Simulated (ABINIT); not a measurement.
Two runs on LiBr (P6_3mc).

```xyz
4
Lattice="4.1399 0.0000 0.0000 -2.0699 3.5852 0.0000 0.0000 0.0000 6.6933" Properties=species:S:1:pos:R:3 pbc="T T T"
Li    2.0699    1.1951    5.8692
Li    0.0000    2.3902    2.5225
Br    2.0699    1.1951    3.3341
Br    0.0000    2.3902    6.6807
```

The cell and positions are those that the Materials Project relaxed with its own functionals (PBE, PBE+U or r2SCAN), kept fixed. This is not the form that LiBr usually takes at ambient conditions.

The first (ABINIT, G0W0 on LDA, norm-conserving files, 3×3×2 mesh, 75 bands, screening to 106.1 eV, Godby-Needs plasmon pole) moved the gap on the mesh from 4.63 eV to 7.05 eV.

Question: What gap does the second give (ABINIT, evGW on LDA, norm-conserving files, 3×3×2 mesh, 75 bands, screening to 106.1 eV, Godby-Needs plasmon pole, carried to self-consistency)?

7.98 eV, that is +0.93 eV from the first. Updating W too weakens the screening and widens the gap further.

The 3×3×2 mesh is coarse for this cell, which bears on the long-range parts of exchange and screening.

In the updated screening the q = 0 part is built from Kohn-Sham bands under a rigid shift, the other q from the quasiparticle levels.

Wall times in the study that this comes from, which may hold more runs than are used here (ABINIT, LDA, LiBr, 4 atoms, cutoff 33 Ha), all on 4 MPI ranks of Intel Xeon Platinum 8259CL at 2.50GHz (Skylake/Cascade Lake), shared host:

| run | k-mesh | bands | screening cutoff | frequencies | runs | wall time |
| --- | --- | --- | --- | --- | --- | --- |
| SCF | 6×6×4 | – | – | – | 1 | 45 s |
| states at fixed density | 3×3×2 | 81 | – | – | 1 | 56 s |
| screening | 3×3×2 | 75 | 3.9 Ha | plasmon pole | 1 | 26 s |
| G0W0 self-energy | 3×3×2 | 75 | 3.9 Ha | plasmon pole | 1 | 8 s |
| screening, one cycle | 3×3×2 | 75 | 3.9 Ha | plasmon pole | 6 | 8.9 to 18 s each |
| evGW self-energy, one cycle | 3×3×2 | 75 | 3.9 Ha | plasmon pole | 3 | 99 s to 2 min each |

Each time is that of one step. Some steps read the files of earlier runs, which need not all be listed here.

[Paths, hosts, dates, memory and timing lines, banners, echoed tables and standing remarks are left out of the program output.]

[Logs are printed without paths, hosts, clocks, repeated set-up lines and the standing remarks that a program may print on its own settings, such as how far it seeks lower states.]

[Runs of the session that timed out or met a known fault of the program may be left out.]

[Hosts, paths, dates, database ids (printed as entryN), source tags and the programs' standing remarks are cut or masked in the printed files.]

[G0W0 gaps are taken among the corrected bands and points alone; a level outside them can change the order at an edge.]

[Where the unnamed code stands beside ABINIT at settings called matched, ABINIT's density can come from a denser mesh and the files from another edition; pairs whose starting gaps differed by over 0.03 eV were left out, so agreement reads better than it is.]
